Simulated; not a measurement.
# Kohn anomalies in LaSe (Fm-3m)

Aim: see how the phonons of LaSe (Fm-3m) along the first symmetry line respond to the electronic smearing.

Program: an electronic-structure code. Level of theory: DFT PBEsol, scalar-relativistic, plane waves, PAW. Results are calculated unless marked as measured.

### 1. Set-up

It takes space group Fm-3m (No. 225, cubic). Conventional cell: a = 6.060 Å, b = 6.060 Å, c = 6.060 Å, α = 90.00°, β = 90.00°, γ = 90.00°. Nearest to La lie 6 Se at 3.03 Å. Se has 6 La at 3.03 Å nearest. Farther neighbours and most contacts between anions are not listed.

As a file:

```cif
data_structure
_symmetry_space_group_name_H-M 'Fm-3m'
_symmetry_Int_Tables_number 225
_cell_length_a 6.0600
_cell_length_b 6.0600
_cell_length_c 6.0600
_cell_angle_alpha 90.000
_cell_angle_beta 90.000
_cell_angle_gamma 90.000
_cell_volume 222.55
loop_
_atom_site_label
_atom_site_type_symbol
_atom_site_symmetry_multiplicity
_atom_site_Wyckoff_symbol
_atom_site_fract_x
_atom_site_fract_y
_atom_site_fract_z
_atom_site_occupancy
La1 La 4 a 0.00000 0.00000 0.00000 1
Se1 Se 4 b 0.50000 0.00000 0.00000 1
```

### 2. Relaxation

The structure is brought to rest under this functional.

File input.yaml:

```yaml
crystal:
  lattice:
    - [0.0, 3.03, 3.03]
    - [3.03, 0.0, 3.03]
    - [3.03, 3.03, 0.0]
  atoms:
    - { symbol: La, position: [0.0, 0.0, 0.0] }
    - { symbol: Se, position: [0.5, 0.5, 0.5] }
kpoints:
  mp_grid: { grid: [8, 8, 8] }
hamiltonian:
  xc: pbesol
scf:
  occupations: { method: gaussian, width: 0.1 }
output:
  forces: true
  stress: true
  eigenvalues: true
relax:
  adjacent_minimum: "off"
  f_tol: 0.005
  max_steps: 80
  cell: { stress_tol: 0.05 }
```

On the command line:

```bash
$ dft run input.yaml --threads 4 --pin off --max-ram 8192MiB --backend cpu --events-out ev --progress --plain --runs-dir out
```

Numbers of over 12 decimals in the logs are rounded to 6 here.

Output:

```text
[the first part of the log is left out]
  E_xc         = -243.125511
  E_vxc        = -247.312542  (∫ρ·V_xc dr)
  E_paw        = -7197.307768  (= ΣΔE_a)
  E_vpaw       = 152.244354  (= ΣTr[D̂ρ^β])
  E_aug_tail   = -0.000607  (compensation charges beyond the density's cutoff)
  E_ewald      = -2525.761827
  E_core_change = 1.177960  (= ΣΔE_core)
  E_smearing   = -0.007501  (= −TS)
  E_closure    = -0.000000  (closes the sum)
  Σ components = -11589.538274   (vs F -11589.538274, Δ=0.00e0)
--- Forces (eV/Å), atoms counted from 1 ---
  atom   1  La    -0.00000000     0.00000000     0.00000000
  atom   2  Se     0.00000000    -0.00000000    -0.00000000
  max |Σ_I F_I| component: 4.44e-31 eV/Å
--- Stress (GPa, compression-positive) ---
        0.001978       0.000000      -0.000000
        0.000000       0.001978       0.000000
       -0.000000       0.000000       0.001978
  P = ⅓ Tr σ = 0.0020 GPa (0.020 kbar)
--- Band table (eV; the first three rows and the last of 29) ---
  k-point 0: bands = ["-36.1861", "-36.1861", "-36.1764", "-36.1764", "-36.1764", "-20.8395", "-4.4108", "-4.4108", "-4.4108", "-1.8622", "9.3873", "9.3873", "9.3873", "12.3998", "12.3998", "12.3998", "13.3311", "13.3311"]
  k-point 1: bands = ["-36.1861", "-36.1861", "-36.1764", "-36.1764", "-36.1764", "-20.8312", "-4.6243", "-4.4164", "-4.4164", "-1.6021", "8.7810", "9.0461", "9.0461", "12.3617", "12.6132", "12.6132", "13.6400", "13.6400"]
  k-point 2: bands = ["-36.1861", "-36.1861", "-36.1764", "-36.1763", "-36.1763", "-20.8113", "-5.0331", "-4.4298", "-4.4298", "-1.0726", "7.7305", "8.4312", "8.4312", "12.4959", "13.1228", "13.1228", "13.9024", "13.9024"]
  k-point 28: bands = ["-36.1862", "-36.1861", "-36.1763", "-36.1763", "-36.1762", "-20.7645", "-4.8395", "-4.8067", "-4.8067", "-1.1962", "7.7754", "8.6243", "8.6243", "12.7616", "12.7616", "13.8908", "13.8908", "13.9553"]
--- Relaxed structure (4 steps of the walk, 3 accepted, 1 SCFs on fresh bases) ---
  F+E_penalty+E_count = -11589.53827376 eV   max|allowed force component| = 8.382e-31 eV/Å   (the final SCF, on the basis selected at the relaxed cell)
  cell:  # Å, volume = 54.5580 Å³
    - [0, 3.010299, 3.010299]
    - [3.010299, 0, 3.010299]
    - [3.010299, 3.010299, 0]
  atoms:
    - { symbol: La, position: [0, 0, 0] }
    - { symbol: Se, position: [0.5, 0.5, 0.5] }
```

Wall time 2.5 s (4 threads of Arm Neoverse V2, shared host); peak memory 0.38 GiB; 8.1 s of CPU time.

Step by step:

```csv
step,energy less that of the first step (eV),largest force component (eV/Å),pressure (GPa),volume (Å³)
1,0.0000,0.0000,-1.44,55.64
2,0.0009,0.0000,1.71,53.42
3,-0.0050,0.0000,-0.06,54.60
4,-0.0050,0.0000,0.00,54.56
5,-0.0049,0.0000,0.00,54.56
```

The log counts 1 steps on a newly chosen plane-wave basis, not all of them marked here; energy and pressure can jump at such steps. Relaxation step 2 was tried and not accepted.

```csv
"conventional cell, symmetrised",before,after,change
a (Å),6.060,6.021,-0.7 %
b (Å),6.060,6.021,-0.7 %
c (Å),6.060,6.021,-0.7 %
volume (Å³/atom),27.82,27.28,-1.9 %
```

Final coordinates:

```cif
data_structure
_symmetry_space_group_name_H-M 'P 1'
_symmetry_Int_Tables_number 1
_cell_length_a 4.2572
_cell_length_b 4.2572
_cell_length_c 4.2572
_cell_angle_alpha 60.000
_cell_angle_beta 60.000
_cell_angle_gamma 60.000
_cell_volume 54.56
loop_
_atom_site_label
_atom_site_type_symbol
_atom_site_fract_x
_atom_site_fract_y
_atom_site_fract_z
_atom_site_occupancy
La1 La 0.00000 0.00000 0.00000 1
Se2 Se 0.50000 0.50000 0.50000 1
```

Numbers from this step:

- pressure: 0.001978 GPa
- volume per atom: 27.28 Å³
- metallic on mesh: yes
- gap on the k-mesh: 0 eV

The largest force is now zero by symmetry and the largest stress component 0.0020 GPa, small enough for phonons.

### 3. Wavevectors along a line: Fermi–Dirac smearing of 0.1 eV

The smearing blurs the Fermi surface that screens the phonons; a Fermi–Dirac width is an electronic temperature.

File input.yaml:

```yaml
crystal:
  lattice:
    - [0.0, 3.0102985335, 3.0102985335]
    - [3.0102985335, 0.0, 3.0102985335]
    - [3.0102985335, 3.0102985335, 0.0]
  atoms:
    - { symbol: La, position: [0.0, 0.0, 0.0] }
    - { symbol: Se, position: [0.5, 0.5, 0.5] }
kpoints:
  mp_grid: { grid: [16, 16, 16] }
hamiltonian:
  xc: pbesol
scf:
  occupations: { method: fermi_dirac, width: 0.1 }
output:
  eigenvalues: true
phonons:
  method: dfpt
  qpoints:
    - [0, 0, 0]
    - [0.0625, 0.0, 0.0625]
    - [0.1875, 0.0, 0.1875]
    - [0.3125, 0.0, 0.3125]
    - [0.4375, 0.0, 0.4375]
```

Output:

```text
[...]
Crystal: 2 atoms, lattice volume = 54.558 Å³
Basis set: ecut = 420 eV, 1067 PW (Γ), exchange–correlation on 60×60×60 points (8 copies of the dense FFT grid, shifted against one another)
Bands: 18, of which v1, the nominal top of the filled ones, is band 14 counted from 1 (13 counted from 0)
Symmetry: 48 space group operations
k-points: 145 of 4096
[...]
SCF iter   1: F=—  HF=-11589.560062 eV  |F-HF|=—  |Δ(HF+E_count)|=         —  Δρ=2.16e-3  dr2=3.53e-3  ethr=1.77e-3  ⟨swp⟩=4.0  Hψ=10389  notcnv=0
[...]
SCF iter   3: F=—  HF=-11589.558378 eV  |F-HF|=—  |Δ(HF+E_count)|=   1.53e-4  Δρ=4.97e-4  dr2=1.99e-4  ethr=3.94e-6  ⟨swp⟩=8.0  Hψ=21484  notcnv=0
automatic band count: the SCF goes on with 22 bands, as 18 were too few: they end inside the smearing window of the response
SCF iter   4: F=—  HF=-11589.558347 eV  |F-HF|=—  |Δ(HF+E_count)|=   3.13e-5  Δρ=1.45e-4  dr2=1.04e-5  ethr=7.38e-7  ⟨swp⟩=2.0  Hψ=5304  notcnv=0
[...]
SCF iter   9: F=-11589.558348 eV  HF=-11589.558348 eV  |F-HF|=5.46e-12  |Δ(HF+E_count)|=  5.28e-11  Δρ=9.61e-8  dr2=3.45e-12  ethr=1.00e-12  ⟨swp⟩=5.8  Hψ=11979  notcnv=0
SCF 1 converged in 9 iterations: F = -11589.558348 eV  dr2 = 3.45e-12
[...]
NSCF: frozen V_eff on 145 k-points
[...]
DFPT response loops at q = (0, 0, 0) (fractional): preconditioner auto → Kerker (q_TF=auto, 2.426 Å⁻¹) (partly filled bands, converged f_vac=0.000); β = 1.00, the filter's whole step (`scf.mixing.beta` (0.50) is not read by the response loops under this deck's `scf.mixing.preconditioner`; to damp them name `kerker` or `kerker_dos`, under which they read `scf.mixing.beta`, and type it under 1.00, their step now; both keys bind the ground state too); Broyden in place of MSR1
[...]
SCF converged after 9 iterations
Free energy (F): -11589.558348 eV
[...]
Internal energy: -11589.519758 eV  (E = F + TS)
E sigma→0 (E₀):  -11589.539053 eV
Entropy (-TS):   -0.038590 eV (-19.295 meV/atom)
Fermi energy:    12.279126 eV
[...]
--- Band table (eV; the first three rows and the last of 145) ---
  k-point 0: bands = [... 10 lower, 9.3860, 9.3860, 9.3860, 12.4008, 12.4008, 12.4008, 13.3324, 13.3324, ... 4 higher]
  k-point 1: bands = [... 10 lower, 9.2104, 9.2896, 9.2896, 12.3859, 12.4571, 12.4571, 13.4311, 13.4311, ... 4 higher]
  k-point 2: bands = [... 10 lower, 8.7799, 9.0449, 9.0449, 12.3631, 12.6144, 12.6144, 13.6426, 13.6426, ... 4 higher]
  k-point 144: bands = [... 10 lower, 7.7743, 8.6235, 8.6235, 12.7636, 12.7636, 13.8962, 13.8962, 13.9604, ... 4 higher]
--- Phonons (Γ-DFPT): 2 representative perturbations + reference (Σ response iterations 6) ---
  ASR residual: 4.524e-5 → 0.000e0 eV/Å²; symmetrization residual: 2.645e-6 eV/Å²
  ASR residual per site (eV/Å²): 3.65e-5 4.52e-5
  Γ frequencies (cm⁻¹): 0.00 0.00 0.00 186.79 186.79 186.79
  non-analytic LO–TO correction: not included (Born effective charges unavailable; polar crystals: no LO–TO splitting at Γ)
--- Phonons (arbitrary-q DFPT): 5 explicit q-points ---
  q = [0, 0, 0] (of the zone-centre solve; hermiticity 8.19e-7, symmetrization 7.91e-12): -0.00 -0.00 -0.00 186.79 186.79 186.79
  q = [0.0625, 0, 0.0625] (4 solved perturbations in 3616 linear systems a pass and spin channel, the states on 1160 of 4096 k-point pairs; hermiticity 8.08e-7, symmetrization 3.86e-11): 10.83 10.83 36.53 184.62 186.40 186.40
[...]
sum rule: each row above includes the acoustic sum rule's correction from the zone centre's row sums; it moved no ω² by more than (0.39 cm⁻¹)²
```

Wall time 5.4 min (4 threads); peak memory 3.3 GiB.

In the SCF lines HF is the Harris–Foulkes energy and dr2 the Hartree energy of the density residual, in eV; the loop may stop once dr2 is under the threshold and the program's other checks hold. Hψ counts applications of the Hamiltonian.

Each wavevector solved by linear response. Frequency against |q| along the line:

```csv
|q| along the line (Å⁻¹),mode 1 = mode 2 (cm⁻¹),mode 3 (cm⁻¹),mode 4 (cm⁻¹),mode 5 = mode 6 (cm⁻¹)
0.000,0,0,187,187
0.131,10.8,36.5,185,186
0.391,32.6,92.8,169,183
0.652,52.9,95.8,163,178
0.913,64.8,74.1,172,176
```

### 4. Wavevectors along a line: Fermi–Dirac smearing of 0.25 eV

Each wavevector is solved by itself, so no interpolation smooths a dip of the branch.

Changes to input.yaml since step 3:

```diff
@@ -13,3 +13,3 @@
 scf:
-  occupations: { method: fermi_dirac, width: 0.1 }
+  occupations: { method: fermi_dirac, width: 0.25 }
 output:
```

Wider smearing eases the sum over k-points of a metal but moves the result away from its zero-temperature value.

Output:

```text
band count auto-derived: 20 (N_el = 27.0; filled up to band 14; 18 by the electrons, moments and atoms)
[...]
Crystal: 2 atoms, lattice volume = 54.558 Å³
Basis set: ecut = 420 eV, 1067 PW (Γ), exchange–correlation on 60×60×60 points (8 copies of the dense FFT grid, shifted against one another)
Bands: 20, of which v1, the nominal top of the filled ones, is band 14 counted from 1 (13 counted from 0)
[... 1 set-up line as in the run before ...]
k-points: 145 of 4096
[...]
SCF iter   1: F=—  HF=-11589.661180 eV  |F-HF|=—  |Δ(HF+E_count)|=         —  Δρ=2.77e-3  dr2=5.08e-3  ethr=1.77e-3  ⟨swp⟩=6.0  Hψ=50305  notcnv=0  defer=481
[...]
SCF iter  10: F=-11589.659350 eV  HF=-11589.659350 eV  |F-HF|=1.82e-12  |Δ(HF+E_count)|=  1.09e-11  Δρ=2.03e-8  dr2=2.92e-13  ethr=1.00e-12  ⟨swp⟩=11.5  Hψ=25969  notcnv=0
SCF 1 converged in 10 iterations: F = -11589.659350 eV  dr2 = 2.92e-13
[...]
SCF converged after 10 iterations
Free energy (F): -11589.659350 eV
[...]
Internal energy: -11589.414227 eV  (E = F + TS)
E sigma→0 (E₀):  -11589.536788 eV
Entropy (-TS):   -0.245123 eV (-122.561 meV/atom)
Fermi energy:    12.231969 eV
[...]
--- Band table (eV; the first three rows and the last of 145) ---
  k-point 0: bands = [... 10 lower, 9.3916, 9.3916, 9.3916, 12.4115, 12.4115, 12.4115, 13.3487, 13.3487, ... 20 higher]
  k-point 1: bands = [... 10 lower, 9.2154, 9.2949, 9.2949, 12.3989, 12.4687, 12.4687, 13.4537, 13.4537, ... 20 higher]
  k-point 2: bands = [... 10 lower, 8.7838, 9.0495, 9.0495, 12.3802, 12.6288, 12.6288, 13.6863, 13.6863, ... 20 higher]
  k-point 144: bands = [... 10 lower, 7.7767, 8.6290, 8.6290, 12.7964, 12.7964, 13.9957, 13.9957, 14.0583, ... 20 higher]
[...]
ASR residual: 4.380e-4 → 0.000e0 eV/Å²; symmetrization residual: 2.639e-7 eV/Å²
  ASR residual per site (eV/Å²): 4.38e-4 8.94e-5
  Γ frequencies (cm⁻¹): 0.00 0.00 0.00 183.85 183.85 183.85
[...]
--- Phonons (arbitrary-q DFPT): 5 explicit q-points ---
[...]
```

The job ended after 7.6 min (4 threads; peak memory 4.4 GiB).

Each wavevector solved by linear response. Table of frequency by |q| along the line:

```csv
|q| along the line (Å⁻¹),mode 1 = mode 2 (cm⁻¹),mode 3 (cm⁻¹),mode 4 (cm⁻¹),mode 5 = mode 6 (cm⁻¹)
0.000,0,0,184,184
0.131,10.8,36.5,182,183
0.391,32.4,93.3,167,180
0.652,51.8,98.5,162,176
0.913,63.0,74.7,172,175
```

Against step 3 (now smearing width 0.25 eV), the free energy moves by -50.5 meV an atom.

### 5. Phonons along a line: Fermi–Dirac smearing of 0.04 eV

Each wavevector is solved by itself, so no interpolation smooths a dip of the branch.

Changes to input.yaml since step 4:

```diff
@@ -13,3 +13,3 @@
 scf:
-  occupations: { method: fermi_dirac, width: 0.25 }
+  occupations: { method: fermi_dirac, width: 0.04 }
 output:
```

Narrower smearing comes nearer the zero-temperature value but asks more of the mesh.

Output:

```text
[...]
Crystal: 2 atoms, lattice volume = 54.558 Å³
Basis set: ecut = 420 eV, 1067 PW (Γ), exchange–correlation on 60×60×60 points (8 copies of the dense FFT grid, shifted against one another)
Bands: 18, of which v1, the nominal top of the filled ones, is band 14 counted from 1 (13 counted from 0)
[... 1 set-up line as in the run before ...]
k-points: 145 of 4096
[...]
SCF iter   1: F=—  HF=-11589.544078 eV  |F-HF|=—  |Δ(HF+E_count)|=         —  Δρ=2.24e-3  dr2=3.81e-3  ethr=1.77e-3  ⟨swp⟩=4.0  Hψ=10439  notcnv=0
[...]
SCF iter   9: F=-11589.542227 eV  HF=-11589.542227 eV  |F-HF|=3.64e-12  |Δ(HF+E_count)|=  2.18e-11  Δρ=5.47e-8  dr2=9.24e-13  ethr=1.00e-12  ⟨swp⟩=5.9  Hψ=11667  notcnv=0
SCF 1 converged in 9 iterations: F = -11589.542227 eV  dr2 = 9.24e-13
[...]
WARN: eigensolver did not converge in 5 slots of this pass, the one above among them; of largest residual over every band (k=73): 1 band(s) unlocked (lowest unlocked band 17, counted from 0; max residual 1.52e-4 eV among the unlocked bands, 1.52e-4 eV over every band); of lowest unlocked band (k=11): band 17
[...]
SCF converged after 9 iterations
Free energy (F): -11589.542227 eV
[...]
Internal energy: -11589.536294 eV  (E = F + TS)
E sigma→0 (E₀):  -11589.539260 eV
Entropy (-TS):   -0.005933 eV (-2.966 meV/atom)
Fermi energy:    12.288813 eV
[...]
--- Band table (eV; the first three rows and the last of 145) ---
  k-point 0: bands = [... 10 lower, 9.3851, 9.3851, 9.3851, 12.3995, 12.3995, 12.3995, 13.3304, 13.3304]
  k-point 1: bands = [... 10 lower, 9.2096, 9.2888, 9.2888, 12.3842, 12.4556, 12.4556, 13.4281, 13.4281]
  k-point 2: bands = [... 10 lower, 8.7792, 9.0442, 9.0442, 12.3609, 12.6125, 12.6125, 13.6368, 13.6368]
  k-point 144: bands = [... 10 lower, 7.7739, 8.6227, 8.6227, 12.7593, 12.7593, 13.8834, 13.8834, 13.9477]
[...]
ASR residual: 8.541e-5 → 0.000e0 eV/Å²; symmetrization residual: 1.764e-6 eV/Å²
  ASR residual per site (eV/Å²): 8.54e-5 1.91e-5
  Γ frequencies (cm⁻¹): 0.00 0.00 0.00 187.44 187.44 187.44
[...]
--- Phonons (arbitrary-q DFPT): 5 explicit q-points ---
[...]
```

It took 5.1 min on 4 threads; peak memory 3 GiB.

Each wavevector solved by linear response. Table of frequency by |q| along the line:

```csv
|q| along the line (Å⁻¹),mode 1 = mode 2 (cm⁻¹),mode 3 (cm⁻¹),mode 4 (cm⁻¹),mode 5 = mode 6 (cm⁻¹)
0.000,0,0,187,187
0.131,10.8,36.6,185,187
0.391,32.5,92.3,169,183
0.652,53.0,95.0,164,178
0.913,65.1,75.4,173,176
```

Against step 3 (now smearing width 0.04 eV), the free energy moves by +8.1 meV an atom.

### 6. Wavevectors along a line: Methfessel–Paxton smearing of 0.2 eV

Each wavevector is solved by itself, so no interpolation smooths a dip of the branch.

Changes to input.yaml since step 5:

```diff
@@ -13,3 +13,3 @@
 scf:
-  occupations: { method: fermi_dirac, width: 0.04 }
+  occupations: { method: methfessel_paxton, width: 0.2 }
 output:
```

Output:

```text
[...]
Crystal: 2 atoms, lattice volume = 54.558 Å³
Basis set: ecut = 420 eV, 1067 PW (Γ), exchange–correlation on 60×60×60 points (8 copies of the dense FFT grid, shifted against one another)
Bands: 18, of which v1, the nominal top of the filled ones, is band 14 counted from 1 (13 counted from 0)
[... 1 set-up line as in the run before ...]
k-points: 145 of 4096
[...]
SCF iter   1: F=—  HF=-11589.540449 eV  |F-HF|=—  |Δ(HF+E_count)|=         —  Δρ=2.22e-3  dr2=3.75e-3  ethr=1.77e-3  ⟨swp⟩=5.0  Hψ=22266  notcnv=0
[...]
SCF iter   9: F=-11589.538868 eV  HF=-11589.538868 eV  |F-HF|=1.82e-12  |Δ(HF+E_count)|=  2.18e-11  S|Δr|=    0.00e0  Δρ=6.35e-8  dr2=1.43e-12  ethr=1.00e-12  ⟨swp⟩=8.9  Hψ=14877  notcnv=0
SCF 1 converged in 9 iterations: F = -11589.538868 eV  dr2 = 1.43e-12
[...]
SCF converged after 9 iterations
Stability not checked: this state was not tested for a lower state beside it, because cold or Methfessel-Paxton smearing, or corrected tetrahedra, fill the levels in a way that the test cannot read (fill_not_monotonic; see scf.lower_state_search)
Free energy (F): -11589.538868 eV
[...]
Internal energy: -11589.539351 eV  (E = F + TS)
E sigma→0 (E₀):  -11589.538989 eV
Entropy (-TS):   0.000483 eV (0.242 meV/atom)
Fermi energy:    12.290087 eV
[...]
--- Band table (eV; the first three rows and the last of 145) ---
  k-point 0: bands = [... 10 lower, 9.3851, 9.3851, 9.3851, 12.3992, 12.3992, 12.3992, 13.3300, 13.3300, ... 4 higher]
  k-point 1: bands = [... 10 lower, 9.2095, 9.2887, 9.2887, 12.3839, 12.4553, 12.4553, 13.4276, 13.4276, ... 4 higher]
  k-point 2: bands = [... 10 lower, 8.7792, 9.0441, 9.0441, 12.3605, 12.6122, 12.6122, 13.6357, 13.6357, ... 4 higher]
  k-point 144: bands = [... 10 lower, 7.7738, 8.6226, 8.6226, 12.7585, 12.7585, 13.8810, 13.8810, 13.9454, ... 4 higher]
[...]
ASR residual: 5.091e-5 → 0.000e0 eV/Å²; symmetrization residual: 2.578e-6 eV/Å²
  ASR residual per site (eV/Å²): 5.09e-5 1.82e-5
  Γ frequencies (cm⁻¹): 0.00 0.00 0.00 187.51 187.51 187.51
[...]
--- Phonons (arbitrary-q DFPT): 5 explicit q-points ---
[...]
```

The job ended after 5.4 min (4 threads; peak memory 3.3 GiB; 21 min of CPU time).

Each wavevector solved by linear response. Table of frequency by |q| along the line:

```csv
|q| along the line (Å⁻¹),mode 1 = mode 2 (cm⁻¹),mode 3 (cm⁻¹),mode 4 (cm⁻¹),mode 5 = mode 6 (cm⁻¹)
0.000,0,0,188,188
0.131,10.8,36.5,185,187
0.391,32.5,92.5,169,183
0.652,53.1,95.2,164,178
0.913,65.2,74.9,173,176
```

Against step 3 (now occupations Methfessel-Paxton and smearing width 0.2 eV), the free energy moves by +9.7 meV an atom.

### 7. Smearing and the soft branch

Table of lowest frequency by |q| along the line:

```csv
|q| along the line (Å⁻¹),"fermi dirac 0.1 eV, k 16x16x16 (cm⁻¹)","fermi dirac 0.25 eV, k 16x16x16 (cm⁻¹)","fermi dirac 0.04 eV, k 16x16x16 (cm⁻¹)","methfessel paxton 0.2 eV, k 16x16x16 (cm⁻¹)"
0.000,0,0,0,0
0.131,10.8,10.8,10.8,10.8
0.391,32.6,32.4,32.5,32.5
0.652,52.9,51.8,53.0,53.1
0.913,64.8,63.0,65.1,65.2
```

### 8. What came out

```json
{
  "phonon run of the rows without a label of their own": "PBEsol, k 16×16×16",
  "lowest branch at the last solved point, Fermi–Dirac 0.1 eV": "64.8 cm⁻¹ at |q| = 0.913 Å⁻¹",
  "lowest branch at the last solved point, Fermi–Dirac 0.25 eV": "63.0 cm⁻¹ at |q| = 0.913 Å⁻¹",
  "lowest branch at the last solved point, Fermi–Dirac 0.04 eV": "65.1 cm⁻¹ at |q| = 0.913 Å⁻¹",
  "lowest branch at the last solved point, Methfessel–Paxton 0.2 eV": "65.2 cm⁻¹ at |q| = 0.913 Å⁻¹"
}
```

In words: No branch softens by more than 4 % of the top frequency as the smearing narrows, so no anomaly that hangs on the smearing shows at these points. The line holds 5 wavevectors, so a narrow dip between them would be missed. Between Fermi–Dirac 0.25 eV and Fermi–Dirac 0.04 eV the largest change, with modes counted by rank of frequency, is in mode 5 at |q| = 0.131 Å⁻¹, from 183 to 187 cm⁻¹. Where branches cross, a count by rank can hide a softening. At the narrowest width the k mesh may not resolve the Fermi surface, so part of the change can be mesh noise.

[Logs are printed without paths, hosts, clocks, repeated set-up lines and the standing remarks that a program may print on its own settings, such as how far it seeks lower states.]

[Hosts, paths, dates, database ids (printed as entryN), source tags and the programs' standing remarks are cut or masked in the printed files.]
